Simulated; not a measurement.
**Screening in PbS (Galena)**

Wanted: ε∞ of PbS (Galena) from perturbation theory, a sum over states and the RPA step of G0W0, with cost.

Main program and level: unnamed code; linear response on PBE, plane waves, PAW.

This is a report of a sequence of runs, with most program output left out.

The database entry behind the starting cell differs from later determinations by our own check (about 0.1 % short), so it need not match the best structure at ambient conditions.

## (1) The starting structure

Symmetry: Fm-3m, No. 225, cubic system. Conventional cell: a = 5.931 Å, b = 5.931 Å, c = 5.931 Å, α = 90.00°, β = 90.00°, γ = 90.00°. Pb has 6 S at 2.97 Å nearest. Nearest to S lie 6 Pb at 2.97 Å. Farther neighbours and most contacts between anions are not listed.

The cell and positions come from the Crystallography Open Database and are kept as given unless a step says otherwise. Spin-orbit coupling is left out unless a step names it.

## (2) Response to a homogeneous field

The response to a uniform field gives ε∞, a yardstick for the screening that GW builds on its mesh.

This step: dielectric response by perturbation theory, PBE, plane waves, PAW; PAW set soft_1.

Input file input.yaml:

```yaml
crystal:
  lattice:
    - [0.0, 2.96575, 2.96575]
    - [2.96575, 0.0, 2.96575]
    - [2.96575, 2.96575, 0.0]
  atoms:
    - { symbol: Pb, position: [0.0, 0.0, 0.0] }
    - { symbol: S, position: [0.5, 0.5, 0.5] }
kpoints:
  mp_grid: { grid: [6, 6, 6] }
hamiltonian:
  xc: pbe
  pseudopotentials: { kind: paw, paw: { folder: soft_1 } }
scf:
  occupations: { method: fixed }
dielectric: {}
```

Command:

```bash
> dft run input.yaml --threads 24 --pin off --max-ram 82944MiB --backend cuda --events-out ev --progress --plain --runs-dir out --devices 1 --max-vram 78GiB
```

It took 4.4 s on 1 × NVIDIA GB200 (shared by 2 runs) with 24 threads of Arm Neoverse V2, shared host; peak memory 1.2 GiB.

Numbers from this step:

| Property | Result |
| --- | --- |
| stated error of ε∞ | 0.093 |

One over ε∞ averages 0.06, well under the quarter of exact exchange in PBE0, which by this rule of thumb may open the gap too far.

High-frequency dielectric tensor:

```
17.04  0.00  0.00
 0.00 17.04  0.00
 0.00  0.00 17.04
```

Born effective charge (e), principal values of the symmetric part by kind of site:

```tsv
atom	atoms with these values	low	middle	high	mean
Pb1	1	4.42	4.42	4.42	4.42
S2	1	-4.42	-4.42	-4.42	-4.42
```

In full for S2:

```
-4.42  0.00  0.00
 0.00 -4.42  0.00
 0.00  0.00 -4.42
```

## (3) Independent-particle spectrum

The independent-particle spectrum shows where the oscillator strength lies, before excitons and local fields.

This step: independent-particle optics on PBE, plane waves, PAW; PAW set soft_1.

Edit input.yaml of step 2 so:

```diff
@@ -15,2 +15,4 @@
   occupations: { method: fixed }
-dielectric: {}
+  n_extra_bands: 35
+output:
+  optics: { e_range: [0, 25], de: 0.1, sigma: 0.2 }
```

The job ended after 3 s (1 × NVIDIA GB200 (shared by 2 runs) with 24 threads; peak memory 1.1 GiB; 8.6 s of CPU time).

Numbers from this step:

| Property | Result |
| --- | --- |
| ε∞ without local fields (xx, yy, zz) | 17.84, 17.84, 17.84 |
| electrons in the f-sum (xx, yy, zz) | 19.88, 19.88, 19.88 |
| bands in the explicit sum (the static value is completed to all bands) | 45 |

The sum gives ε∞ = 17.84 without local fields.

The ε₂, xx=yy=zz has structure finer than the step of the table below, so its rows give means over 1 eV, whole bins alone (the curve runs from 0 to 25 eV). Peaks (eV: height): 3.0: 35.7.

Independent particles, no local fields, Gaussian width 0.2 eV. The ε₂, xx=yy=zz by photon energy; means over each step:

photon energy (eV), ε₂, xx=yy=zz and a bar:
```
        1        2.9 ###
        2       12.1 ############
        3       29.6 ##############################
        4       13.0 #############
        5        5.7 ######
        6        3.2 ###
        7        3.2 ###
        8        2.7 ###
        9        3.2 ###
       10        2.3 ##
       11        1.9 ##
       12        1.5 #
       13        0.9 #
       14        0.5 
       15        0.4 
       16        0.3 
       17        0.2 
       18        0.4 
       19        0.6 
       20        0.5 
       21        0.6 
       22        0.3 
       23        0.2 
       24        0.2
```

The loss function, xx=yy=zz has structure finer than the step of the table below, so its rows give means over 1 eV, whole bins alone (the curve runs from 0 to 25 eV). Peaks (eV: height): 15.6: 2.76, 21.6: 1.86.

Independent particles, no local fields, Gaussian width 0.2 eV. Loss function, xx=yy=zz against photon energy; means over each step:

photon energy (eV), loss function, xx=yy=zz and a bar:
```
        1       0.01 
        2       0.02 
        3       0.03 
        4       0.06 #
        5       0.10 #
        6       0.21 ##
        7       0.30 ###
        8       0.36 ####
        9       0.29 ###
       10       0.36 ####
       11       0.43 #####
       12       0.50 ######
       13       0.59 #######
       14       1.25 ###############
       15       2.40 ############################
       16       2.55 ##############################
       17       1.20 ##############
       18       0.65 ########
       19       0.85 ##########
       20       0.99 ############
       21       1.17 ##############
       22       1.30 ###############
       23       0.59 #######
       24       0.47 ######
```

Independent particles, no local fields, Gaussian width 0.2 eV. ε₁, xx=yy=zz against photon energy:

photon energy (eV), ε₁, xx=yy=zz and a bar from the least value:
```
        0       17.8 ########################
        1       19.7 ##########################
        2       23.7 ##############################
        3        7.1 ##############
        4       -6.9 
        5       -5.1 ##
        6       -2.5 ####
        7       -0.4 ######
        8        0.1 #######
        9       -1.0 ######
       10       -0.9 ######
       11       -0.9 ######
       12       -0.8 ######
       13       -1.0 ######
       14       -0.4 ######
       15       -0.1 #######
       16        0.1 #######
       17        0.4 #######
       18        0.7 #######
       19        0.6 #######
       20        0.5 #######
       21        0.4 #######
       22        0.4 #######
       23        0.6 #######
       24        0.6 #######
       25        0.7 #######
```

## (4) RPA screening from the G0W0 run

Now the one-shot GW correction: screening in the RPA, then the self-energy of the levels asked for. This step takes PAW set soft_1 files.

This step: G0W0 on PBE, plane waves, PAW; PAW set soft_1.

input.yaml, the sections that differ from step 3:

```yaml
kpoints:
  mp_grid: { grid: [4, 4, 4] }
scf:
  occupations: { method: fixed }
gw:
  n_empty_bands: 335
  ecut_chi: 200.0
  qp_bands: [v2, c2]
  qp_kpoints: band_edges
  screening: { model: contour_deformation }
# crystal, hamiltonian: as in step 3
# output: removed
```

Run time: 3.9 s. Hardware: 1 × NVIDIA GB200 (shared by 2 runs) with 24 threads; peak memory 1.3 GiB.

This step gave:

```
bands summed                                 : 345
RPA ε∞ on this mesh (eigenvalues)            : 69.91, 69.91, 69.91
plane waves in the screening matrix          : 331
G0W0 gap on the mesh                         : 0.6054 eV
k of the valence top                         : 0, 0, -0.5
k of the conduction bottom                   : 0, 0, -0.5
starting gap on the mesh                     : 0.3651 eV
least direct G0W0 gap on the computed points : 0.6054 eV
```

The gap on the mesh goes from 0.37 eV to 0.61 eV, a correction of +0.24 eV. Between the two edge states, bare exchange in place of the xc potential would open the gap by 4.63 eV, and correlation takes back 4.39 eV.

Mean over the mesh in bins of 0.25 1/Å. Table of static inverse dielectric function, diagonal by length of q+G:

```tsv
length of q+G (Å⁻¹)	static inverse dielectric function, diagonal
0.49	0.159
0.75	0.234
0.92	0.293
1.21	0.380
1.52	0.479
1.73	0.536
1.97	0.603
2.26	0.669
2.47	0.714
2.74	0.761
3.03	0.803
3.24	0.830
3.50	0.859
3.77	0.886
3.98	0.902
4.23	0.919
4.50	0.933
4.74	0.944
4.99	0.953
5.26	0.961
5.50	0.967
5.76	0.973
6.02	0.977
6.25	0.981
6.49	0.984
6.74	0.987
6.99	0.989
7.19	0.991
```

## (5) The values together

Times are wall times on 1 × NVIDIA GB200 (shared by 2 runs) with 24 threads of Arm Neoverse V2, shared host, good to a factor of about two.

```tsv
method	mesh	ε∞, low	middle	high	mean	time
perturbation theory (local fields and xc kernel)	6×6×6 (response on 512 points)	17.04	17.04	17.04	17.04	4.4 s
sum over states (no local fields)	6×6×6	17.84	17.84	17.84	17.84	3 s
RPA with local fields, on the GW mesh	4×4×4	69.91	69.91	69.91	69.91	3.9 s
```

## (6) Results

* perturbation theory (local fields and xc kernel): 17.04, 17.04, 17.04
* sum over states (no local fields): 17.84, 17.84, 17.84
* RPA with local fields, on the GW mesh: 69.91, 69.91, 69.91

What this shows: Mean Born effective charge: Pb1 4.42, S2 -4.42 e. The ε₂, xx=yy=zz has its highest peak at 3 eV. Distinct peaks of the loss function, xx=yy=zz stand at 15.6 and 21.6 eV; the one at 15.6 eV is strongest. The sum without local fields gives 17.84 in the mean against 17.04 by perturbation theory; local fields lower ε∞ and the xc kernel gives part of it back, though the sum also carries the error of its own mesh. The RPA values on the 4×4×4 mesh average 4.10 times those of perturbation theory (means 69.91 and 17.04). Without the xc kernel RPA should lie a little lower; it lies higher here. Perturbation theory sums its response on a denser mesh of its own, so the coarser sum of the GW run is the likely cause. Ions are clamped, so the lattice part of the static constant is not in these numbers.

[Paths, hosts, dates, memory and timing lines, banners, echoed tables and standing remarks are left out of the program output.]

[Logs are printed without paths, hosts, clocks, repeated set-up lines and the standing remarks that a program may print on its own settings, such as how far it seeks lower states.]

[Runs of the session that timed out or met a known fault of the program may be left out.]

[Cells called generated may have been cut or substituted from an entry of the Crystallography Open Database or the Materials Project.]

[Hosts, paths, dates, database ids (printed as entryN), source tags and the programs' standing remarks are cut or masked in the printed files.]
